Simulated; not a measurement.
## Ag3SI (Pm-3m): a soft mode frozen in

Wanted: the energy along a soft mode of Ag3SI (Pm-3m) and the structure at the end.

Calculated with an electronic-structure code; DFT PBEsol, scalar-relativistic, plane waves, PAW; PAW set soft_1.

### Step 1. Set-up

The structure is cubic, space group Pm-3m (No. 221). The conventional cell has a = 4.869 Å, b = 4.869 Å, c = 4.869 Å, α = 90.00°, β = 90.00°, γ = 90.00°. Nearest to Ag lie 2 S at 2.43 Å and 4 I at 3.44 Å and 8 Ag at 3.44 Å. Nearest to S lie 6 Ag at 2.43 Å. Nearest to I lie 12 Ag at 3.44 Å. Farther neighbours and most contacts between anions are not listed.

### Step 2. Response at finite wavevector

The cell comes from relaxations at this level that are not shown. Stability and thermal properties need the whole zone. Linear response on a 2×2×2 q mesh gives force constants as far as a supercell of that size would, and the tensors from the zone-centre run are typed in so that the long-range dipole term is interpolated apart.

Contents of input.yaml:

```yaml
crystal:
  lattice:
    - [4.8693896485, 0.0, 0.0]
    - [0.0, 4.8693896485, 0.0]
    - [0.0, 0.0, 4.8693896485]
  atoms:
    - { symbol: Ag, position: [0.5, 0.5, 0.0] }
    - { symbol: Ag, position: [0.0, 0.5, 0.5] }
    - { symbol: Ag, position: [0.5, 0.0, 0.5] }
    - { symbol: S, position: [0.5, 0.5, 0.5] }
    - { symbol: I, position: [0.0, 0.0, 0.0] }
kpoints:
  mp_grid: { grid: [8, 8, 8] }
hamiltonian:
  xc: pbesol
  pseudopotentials: { kind: paw, paw: { folder: soft_1 }, xc_functional: pbe }
scf:
  occupations: { method: fixed }
output:
  eigenvalues: true
phonons:
  method: dfpt
  qmesh: [2, 2, 2]
  temperatures: { t_max: 1000, t_step: 50 }
  qpath:
    path:
      - [[0.0, 0.0, 0.0], [0.0, 0.5, 0.0], [0.5, 0.5, 0.0], [0.0, 0.0, 0.0], [0.5, 0.5, 0.5], [0.0, 0.5, 0.0]]
      - [[0.5, 0.5, 0.5], [0.5, 0.5, 0.0]]
    npoints: 10
  non_analytic_term:
    high_frequency_dielectric_tensor: [[8.9292, 0.0, 0.0], [0.0, 8.9292, 0.0], [0.0, 0.0, 8.9292]]
    born_effective_charges:
      - { species: Ag, tensor: [[1.3068, 0.0, 0.0], [0.0, 1.3068, 0.0], [0.0, 0.0, 1.2488]] }
      - { species: Ag, tensor: [[1.2488, 0.0, 0.0], [0.0, 1.3068, 0.0], [0.0, 0.0, 1.3068]] }
      - { species: Ag, tensor: [[1.3068, 0.0, 0.0], [0.0, 1.2488, 0.0], [0.0, 0.0, 1.3068]] }
      - { species: S, tensor: [[-1.521, 0.0, 0.0], [0.0, -1.521, 0.0], [0.0, 0.0, -1.521]] }
      - { species: I, tensor: [[-2.3413, 0.0, 0.0], [0.0, -2.3413, 0.0], [0.0, 0.0, -2.3413]] }
    source: "zone-centre run at this cell"
```

Command:

```console
> dft run input.yaml --threads 4 --pin off --max-ram 10240MiB --backend cpu --events-out ev --progress --plain --runs-dir out
```

Numbers of over 12 decimals in the logs are rounded to 6 here.

The program printed:

```text
Engine: dft, aarch64-unknown-linux-gnu
Pseudopotentials: kind: paw
Pseudopotential: Ag, paw, valence charge 19, recommended cutoff 420 eV (normal), soft_1/Ag.paw
Pseudopotential: S, paw, valence charge 6, recommended cutoff 420 eV (normal), soft_1/S.paw
Pseudopotential: I, paw, valence charge 17, recommended cutoff 420 eV (normal), soft_1/I.paw
Functional definition: PBEsol
  exchange = pbesol_x
  correlation = pbesol_c
Crystal: 5 atoms, lattice volume = 115.458 Å³
Basis set: ecut = 420 eV, 2301 PW (Γ), exchange–correlation on 72×72×72 points (8 copies of the dense FFT grid, shifted against one another)
Bands: 48, of which v1, the nominal top of the filled ones, is band 40 counted from 1 (39 counted from 0)
Symmetry: 48 space group operations
k-points: 35 of 512
Non-local potential: Ag, projectors of the file, l = 0: 3, l = 1: 2, l = 2: 2, l = 3: 1
Non-local potential: S, projectors of the file, l = 0: 2, l = 1: 2, l = 2: 1
Non-local potential: I, projectors of the file, l = 0: 2, l = 1: 2, l = 2: 2, l = 3: 1
PAW form: soft (Blöchl's): semilocal exchange-correlation on the pseudo side does not see the compensation charge
PAW frozen core: Ag, regenerated for the run's functional, and the local potential with it (the file was generated under x = pbe(κ = 0.804, μ = 0.219515), c = pbe(β = 0.066725))
PAW frozen core: S, regenerated for the run's functional, and the local potential with it (the file was generated under x = pbe(κ = 0.804, μ = 0.219515), c = pbe(β = 0.066725))
PAW frozen core: I, regenerated for the run's functional, and the local potential with it (the file was generated under x = pbe(κ = 0.804, μ = 0.219515), c = pbe(β = 0.066725))
PAW one-centre angular grid: Ag, 590 points (default); XC on 64 Gauss nodes
PAW one-centre angular grid: S, 110 points (default); XC on 64 Gauss nodes
PAW one-centre angular grid: I, 590 points (default); XC on 64 Gauss nodes
Initial density: superposition of atomic densities (chi_scale 0.1, normalization cell, long waves kept (reshape's long-wave potential 0.01 eV rms))
Initial wavefunctions: pseudopotential atomic-orbital guess
Functional: x = pbesol(κ = 0.804, μ = 0.123457), c = pbesol(β = 0.046)
SCF iter   1: F=—  HF=-30885.376150 eV  |F-HF|=—  |Δ(HF+E_count)|=         —  Δρ=3.76e-2  dr2=4.37e0  ethr=3.10e-3  ⟨swp⟩=5.0  Hψ=5621  notcnv=0  defer=184
preconditioner: auto → Resta (q_TF=auto, 2.566 Å⁻¹)  ε∞=7.3  [insulator: Δε(μ)=0.107 eV  Ē_g=9.351 eV  n_scr=26 (ndim 8)  ℏωp=23.4 eV  f_vac=0.010  ε∞_Penn≈7.3]
SCF iter   2: F=—  HF=-30884.324578 eV  |F-HF|=—  |Δ(HF+E_count)|=    1.05e0  Δρ=1.55e-2  dr2=7.14e-1  ethr=3.10e-3  ⟨swp⟩=2.6  Hψ=2881  notcnv=0  defer=194
SCF iter   3: F=—  HF=-30884.134904 eV  |F-HF|=—  |Δ(HF+E_count)|=   1.90e-1  Δρ=4.75e-3  dr2=3.17e-2  ethr=8.92e-4  ⟨swp⟩=2.7  Hψ=2802  notcnv=0  defer=203
SCF iter   4: F=—  HF=-30884.136289 eV  |F-HF|=—  |Δ(HF+E_count)|=   1.39e-3  Δρ=1.94e-3  dr2=4.19e-3  ethr=3.96e-5  ⟨swp⟩=2.9  Hψ=2550  notcnv=0  defer=205
SCF iter   5: F=—  HF=-30884.137448 eV  |F-HF|=—  |Δ(HF+E_count)|=   1.16e-3  Δρ=6.80e-4  dr2=6.67e-4  ethr=5.24e-6  ⟨swp⟩=2.1  Hψ=2523  notcnv=0  defer=205
SCF iter   6: F=—  HF=-30884.137297 eV  |F-HF|=—  |Δ(HF+E_count)|=   1.51e-4  Δρ=1.71e-4  dr2=6.55e-5  ethr=8.33e-7  ⟨swp⟩=2.0  Hψ=2579  notcnv=0  defer=205
SCF iter   7: F=—  HF=-30884.137296 eV  |F-HF|=—  |Δ(HF+E_count)|=   7.90e-7  Δρ=4.79e-5  dr2=5.81e-6  ethr=8.19e-8  ⟨swp⟩=2.8  Hψ=3045  notcnv=0  defer=199
SCF iter   8: F=—  HF=-30884.137297 eV  |F-HF|=—  |Δ(HF+E_count)|=   1.56e-6  Δρ=1.39e-5  dr2=2.66e-7  ethr=7.26e-9  ⟨swp⟩=2.0  Hψ=2625  notcnv=0  defer=188
SCF iter   9: F=—  HF=-30884.137298 eV  |F-HF|=—  |Δ(HF+E_count)|=   1.60e-7  Δρ=2.32e-6  dr2=7.78e-9  ethr=3.33e-10  ⟨swp⟩=2.0  Hψ=2241  notcnv=0  defer=188
SCF iter  10: F=—  HF=-30884.137298 eV  |F-HF|=—  |Δ(HF+E_count)|=   2.48e-9  Δρ=8.22e-7  dr2=1.06e-9  ethr=9.73e-12  ⟨swp⟩=2.0  Hψ=2575  notcnv=0  defer=189
SCF iter  11: F=—  HF=-30884.137298 eV  |F-HF|=—  |Δ(HF+E_count)|=  2.18e-11  Δρ=2.74e-7  dr2=8.31e-11  ethr=1.32e-12  ⟨swp⟩=2.0  Hψ=2277  notcnv=0  defer=189
SCF iter  12: F=-30884.137298 eV  HF=-30884.137298 eV  |F-HF|=7.28e-12  |Δ(HF+E_count)|=  3.64e-12  Δρ=4.04e-8  dr2=1.84e-12  ethr=1.00e-12  ⟨swp⟩=16.9  Hψ=11303  notcnv=0
SCF 1 converged in 12 iterations: F = -30884.137298 eV  dr2 = 1.84e-12
  greatest PAW one-centre occupation: 1.001 electrons in one spin orbital (limit 2), on the Ag atom at site 2 (counted from 0), in its partial waves of l = 0
NSCF: frozen V_eff on 35 k-points
NSCF: frozen V_eff on 125 k-points
DFPT response loops at q = (0, 0, 0) (fractional): preconditioner auto → Resta (q_TF=auto, 2.566 Å⁻¹)  ε∞=9.2 (no band partly filled); β = 1.00, the filter's whole step (`scf.mixing.beta` (0.50) is not read by the response loops at its default; to damp them type it under 1.00, their step now; it binds the ground state too); Broyden in place of MSR1
NSCF: frozen V_eff on 250 k-points
DFPT response loops at q = (0, 0, -0.5) (fractional): mixed as the last ones told, above
NSCF: frozen V_eff on 250 k-points
DFPT response loops at q = (0, -0.5, -0.5) (fractional): mixed as the last ones told, above
NSCF: frozen V_eff on 250 k-points
DFPT response loops at q = (-0.5, -0.5, -0.5) (fractional): mixed as the last ones told, above
SCF converged after 12 iterations
Free energy (F): -30884.137298 eV
Harris-Foulkes:  -30884.137298 eV  (|F-HF|=7.28e-12)
Internal energy: -30884.137298 eV  (E = F + TS)
E sigma→0 (E₀):  -30884.137298 eV
Fermi energy:    10.400882 eV
--- Per-component energies (eV) ---
  E_band       = -1333.087352
  E_kinetic    = 1671.030173
  E_local      = -10183.410399  (includes V_loc(G=0)·N_el)
  E_nonlocal   = 259.500591
  E_hartree    = 4777.845752
  E_xc         = -666.207787
  E_vxc        = -791.819190  (∫ρ·V_xc dr)
  E_paw        = -16963.776619  (= ΣΔE_a)
  E_vpaw       = -1844.078664  (= ΣTr[D̂ρ^β])
  E_aug_tail   = -0.001322  (compensation charges beyond the density's cutoff)
  E_ewald      = -9780.559992
  E_core_change = 1.442306  (= ΣΔE_core)
  E_smearing   = -0.000000  (= −TS)
  E_closure    = -0.000000  (closes the sum)
  Σ components = -30884.137298   (vs F -30884.137298, Δ=0.00e0)
--- Band table (eV; the first three rows and the last of 35) ---
  k-point 0: bands = [... 36 lower, 7.5193, 8.6674, 8.6674, 8.6674, 11.1133, 12.3462, 12.3462, 17.9404, ... 4 higher]
  k-point 1: bands = [... 36 lower, 7.5702, 8.6582, 8.7517, 8.7517, 11.5304, 12.4003, 12.6309, 17.0495, ... 4 higher]
  k-point 2: bands = [... 36 lower, 7.8501, 8.6565, 8.9324, 8.9324, 12.4403, 12.5590, 13.4395, 15.8980, ... 4 higher]
  k-point 34: bands = [... 36 lower, 7.4473, 9.3135, 9.3135, 9.3135, 15.2980, 15.2980, 15.2980, 15.7349, ... 4 higher]
--- Phonons (Γ-DFPT): 4 representative perturbations + reference (Σ response iterations 13) ---
  ASR residual: 5.128e-5 → 0.000e0 eV/Å²; symmetrization residual: 6.249e-6 eV/Å²
  ASR residual per site (eV/Å²): 5.13e-5 5.13e-5 5.13e-5 1.31e-5 4.02e-5
  Γ frequencies (cm⁻¹): -73.09 -73.09 -73.09 -50.70 -50.70 -50.70 0.00 0.00 0.00 29.38 29.38 29.38 306.47 306.47 306.47
--- Phonons (arbitrary-q DFPT): 4 irreducible q on the 2×2×2 mesh ---
  q = [0.0000, 0.0000, 0.0000] (star 1, of the zone-centre solve; hermiticity 1.38e-6, symmetrization 7.09e-12): -73.09 -73.09 -73.09 -50.70 -50.70 -50.70 -0.00 -0.00 0.00 29.38 29.38 29.38 306.47 306.47 306.47
  q = [0.0000, 0.0000, -0.5000] (star 3, 9 solved perturbations in 975 linear systems a pass and spin channel, the states on 125 of 512 k-point pairs; hermiticity 1.82e-6, symmetrization 8.03e-12): -63.62 -63.62 -48.28 -40.71 -40.71 -24.91 -24.91 -17.55 41.47 41.47 62.95 152.97 267.92 308.45 308.45
  q = [0.0000, -0.5000, -0.5000] (star 3, 9 solved perturbations in 975 linear systems a pass and spin channel, the states on 125 of 512 k-point pairs; hermiticity 1.66e-6, symmetrization 1.59e-12): -51.39 -48.20 -48.20 -39.69 -39.69 -39.65 9.77 13.60 13.60 33.14 148.09 155.91 252.67 252.67 305.57
  q = [-0.5000, -0.5000, -0.5000] (star 1, 4 solved perturbations in 350 linear systems a pass and spin channel, the states on 125 of 512 k-point pairs; hermiticity 1.91e-6, symmetrization 1.60e-11): -38.51 -38.51 -38.51 -36.86 -36.86 -36.86 50.18 50.18 50.18 148.03 148.03 158.89 258.85 258.85 258.85
  sum rule: each row above includes the acoustic sum rule's correction from the zone centre's row sums; it moved no ω² by more than (0.36 cm⁻¹)²
  mesh force constants: q→R imaginary residual 7.62e-18; ASR residual 5.128e-5 → 0.000e0 eV/Å²; symmetrization residual 1.421e-14 eV/Å²
  interpolated dispersion: 63 rows × 15 modes
  density of states and harmonic sums: on the 14×14×14 q-mesh, interpolated from the force constants of a 2×2×2 supercell (with the dipole–dipole term of supplied tensors)
  largest difference from the sums on the solved wave vectors: F 1.06e-1 eV, S 1.67e-4 and C_V 6.22e-5 eV/K
  zero-point energy: 0.075705 eV/cell   skipped modes (ω ≤ 0): 779, of them read as no rigid motion or as one in doubt: 776 (6.422e0 modes/cell left out, lowest -73.09 cm⁻¹)   left out of the sums: 4.28e-1 of the cell's modes: C_V's classical limit lies that fraction below 3 k_B per atom; for a crystal, a wire or a layer, F and S can be off by more, and a phonons.interpolated_qmesh denser along its periods is the remedy for the sampling
```

Elapsed: 6.4 min, on 4 threads of Arm Neoverse V2, shared host; peak memory 1.8 GiB.

In the SCF lines HF is the Harris–Foulkes energy and dr2 the Hartree energy of the density residual, in eV; the loop may stop once dr2 is under the threshold and the program's other checks hold. Hψ counts applications of the Hamiltonian.

This step gave:

```yaml
gap_on_the_k_mesh: 0.7124 eV
volume_per_atom: 23.09 Å³
sum_rule_residual_before_enforcement: 5.13e-5 eV/Å²
lowest_frequency_on_the_path: -73.09 cm⁻¹
point_group: m-3m
highest_frequency_on_the_path_or_at_a_solved_wavevector: 312.4 cm⁻¹
highest_optical_mode_at_the_zone_centre_no_lo_to_term: 306.5 cm⁻¹
lowest_optical_zone_centre_mode: -73.09 cm⁻¹
lowest_mode_on_the_q_mesh_acoustic_modes_at_gamma_apart: -73.09 cm⁻¹
```

Frequencies (cm⁻¹) solved at each irreducible wavevector; negative means imaginary. Frequencies by wavevector, by row:

| q in reciprocal lattice units | star | mode 1 | mode 2 | mode 3 | mode 4 | mode 13 | mode 14 | mode 15 |
| --- | --- | --- | --- | --- | --- | --- | --- | --- |
| 0 0 0 | 1 | -73.1 | -73.1 | -73.1 | -50.7 | 306.5 | 306.5 | 306.5 |
| 0 0 -0.5 | 3 | -63.6 | -63.6 | -48.3 | -40.7 | 267.9 | 308.4 | 308.4 |
| 0 -0.5 -0.5 | 3 | -51.4 | -48.2 | -48.2 | -39.7 | 252.7 | 252.7 | 305.6 |
| -0.5 -0.5 -0.5 | 1 | -38.5 | -38.5 | -38.5 | -36.9 | 258.9 | 258.9 | 258.9 |

Interpolated from a 2×2×2 q mesh, with the LO-TO term (at Γ the limit along the path; where Γ stands inside the path, tables give the limit on arrival). Phonon branches along the path, in cm⁻¹:

```
    point  branch 1  branch 2  branch 3  branch 4  branch 12  branch 13  branch 14  branch 15
        Γ       -73       -73       -66       -51         63        306        306        312
  halfway       -68       -68       -50       -48         93        295        308        308
        X       -64       -64       -48       -41        153        268        308        308
  halfway       -59       -51       -47       -41        152        260        287        307
        M       -51       -48       -48       -40        156        253        253        306
  halfway       -64       -50       -48       -48         94        288        292        307
        Γ       -73       -73       -66       -51         63        306        306        312
  halfway       -47       -47       -46       -42         98        287        287        291
        R       -38       -38       -38       -37        159        259        259        259
  halfway       -46       -45       -44       -42        152        258        286        288
        X       -64       -64       -48       -41        153        268        308        308
jump to R       -38       -38       -38       -37        159        259        259        259
  halfway       -43       -43       -39       -38        156        256        256        287
        M       -51       -48       -48       -40        156        253        253        306
```

Symmetry leaves 4 wavevectors to solve. The lowest mode among them, the acoustic zeros apart, lies at Γ and is imaginary, 73.1i cm⁻¹, so the energy falls along it.

### Step 3. The mode frozen in, largest atomic shift 0 Å

The mode followed lies at Γ with frequency 73.1i cm⁻¹ and is 3-fold degenerate, the softest among the wavevectors solved. At small amplitude the distorted cell has space group no. 99 by a symmetry search on the positions. The undistorted cell that holds it gives the zero of energy on the same k mesh.

input.yaml, the sections that differ from step 2:

```yaml
scf:
  occupations: { method: gaussian, width: 0.02 }
output:
  forces: true
  stress: true
  eigenvalues: true
# crystal, kpoints, hamiltonian: as in step 2
# phonons: removed
```

The program printed:

```text
[...]
Crystal: 5 atoms, lattice volume = 115.458 Å³
Basis set: ecut = 420 eV, 2301 PW (Γ), exchange–correlation on 72×72×72 points (8 copies of the dense FFT grid, shifted against one another)
Bands: 48, of which v1, the nominal top of the filled ones, is band 40 counted from 1 (39 counted from 0)
Symmetry: 48 space group operations
[...]
k-points: 35 of 512
[...]
k-point 0: bands = [... 36 lower, 7.5193, 8.6673, 8.6673, 8.6673, 11.1133, 12.3462, 12.3462, 17.9404, ... 3 higher]
  k-point 1: bands = [... 36 lower, 7.5702, 8.6582, 8.7517, 8.7517, 11.5304, 12.4003, 12.6309, 17.0495, ... 3 higher]
  k-point 2: bands = [... 36 lower, 7.8501, 8.6565, 8.9324, 8.9324, 12.4403, 12.5590, 13.4395, 15.8980, ... 3 higher]
  k-point 34: bands = [... 36 lower, 7.4473, 9.3135, 9.3135, 9.3135, 15.2980, 15.2980, 15.2980, 15.7349, ... 3 higher]
[key lines of the parts left out:]
SCF converged after 9 iterations
Free energy (F): -30884.137298 eV
Fermi energy:    10.757582 eV
P = ⅓ Tr σ = 0.0038 GPa (0.038 kbar)
```

It took 2.9 s on 4 threads; peak memory 0.5 GiB; 11 s of CPU time.

This step gave:

```
pressure                         : 0.003819 GPa
energy from the undistorted cell : 0 meV/atom
```

At this level the gap is 0.71 eV on the k-mesh of the self-consistent run, which can miss the band edges.

### Step 4. The mode frozen in, largest atomic shift 0.45 Å

The atoms are moved along the unstable eigenvector, the largest shift by 0.45 Å, with the cell fixed.

input.yaml, the sections that differ from step 3:

```yaml
crystal:
  lattice:
    - [4.8693896485, 0.0, 0.0]
    - [0.0, 4.8693896485, 0.0]
    - [0.0, 0.0, 4.8693896485]
  atoms:
    - { symbol: Ag, position: [0.5, 0.5589066349, 0.0] }
    - { symbol: Ag, position: [0.0, 0.5589066349, 0.5] }
    - { symbol: Ag, position: [0.5, -0.0755013199, 0.5] }
    - { symbol: S, position: [0.5, 0.4075859538, 0.5] }
    - { symbol: I, position: [0.0, -0.0126183068, 0.0] }
# kpoints, hamiltonian, scf, output: as in step 3
```

The program printed:

```text
[...]
Crystal: 5 atoms, lattice volume = 115.458 Å³
Basis set: ecut = 420 eV, 2301 PW (Γ), exchange–correlation on 72×72×72 points (8 copies of the dense FFT grid, shifted against one another)
Bands: 48, of which v1, the nominal top of the filled ones, is band 40 counted from 1 (39 counted from 0)
Symmetry: 8 space group operations
[...]
k-points: 75 of 512 (time reversal used)
[...]
k-point 0: bands = [... 36 lower, 7.7780, 9.0089, 9.2712, 9.2712, 10.4945, 12.4870, 12.5019, 17.2892, ... 2 higher]
  k-point 1: bands = [... 36 lower, 7.9969, 8.9665, 9.0889, 9.2686, 10.9114, 12.5698, 12.8417, 16.7748, ... 2 higher]
  k-point 2: bands = [... 36 lower, 8.1495, 8.7442, 9.0578, 9.2391, 11.6963, 12.7984, 13.6061, 15.7370, ... 2 higher]
  k-point 74: bands = [... 36 lower, 7.5319, 8.8241, 8.8846, 8.8846, 14.0006, 14.0006, 15.6107, 15.6877, ... 2 higher]
[key lines of the parts left out:]
SCF converged after 10 iterations
Free energy (F): -30884.302481 eV
Fermi energy:    10.396067 eV
P = ⅓ Tr σ = -1.6497 GPa (-16.497 kbar)
```

Run time: 10 s. Hardware: 4 threads; peak memory 0.58 GiB.

This step gave:

| Property | Result |
| --- | --- |
| pressure | -1.650 GPa |
| gap on the k-mesh | 0.1995 eV |
| energy from the undistorted cell | -33.04 meV/atom |

The energy, extrapolated to zero smearing, is -33.04 meV/atom against the undistorted cell.

The run ends at a pressure of -1.65 GPa, with forces up to 0.67 eV/Å.

### Step 5. Energy along the mode, all amplitudes (two of the runs are shown above)

An imaginary frequency means negative curvature, so the energy should fall and then rise again as anharmonic terms take over.

Numbers from this step:

```
depth at the lowest point sampled  : 33.04 meV/atom
largest atomic shift at that point : 0.45 Å
```

Table of energy from the parent by largest atomic shift:

| largest atomic shift (Å) | energy from the parent (meV/atom) |
| --- | --- |
| 0.000 | 0 |
| 0.040 | -0.606 |
| 0.080 | -2.37 |
| 0.140 | -6.87 |
| 0.220 | -15.1 |
| 0.320 | -25.6 |
| 0.450 | -33.0 |
| 0.600 | -23.4 |

Displacement at unit largest shift by atom:

```csv
atom,x (Å),y (Å),z (Å),size
Ag1,0.00,0.64,0.00,0.64
Ag2,0.00,0.64,0.00,0.64
Ag3,0.00,-0.82,0.00,0.82
S4,0.00,-1.00,0.00,1.00
I5,0.00,-0.14,0.00,0.14
```

The lowest of the steps tried is at 0.45 Å, 33.0 meV/atom below the parent; the bottom of the well need not coincide with a step.

(Part 1 of 2 ends here.)

[Logs are printed without paths, hosts, clocks, repeated set-up lines and the standing remarks that a program may print on its own settings, such as how far it seeks lower states.]

[Hosts, paths, dates, database ids (printed as entryN), source tags and the programs' standing remarks are cut or masked in the printed files.]
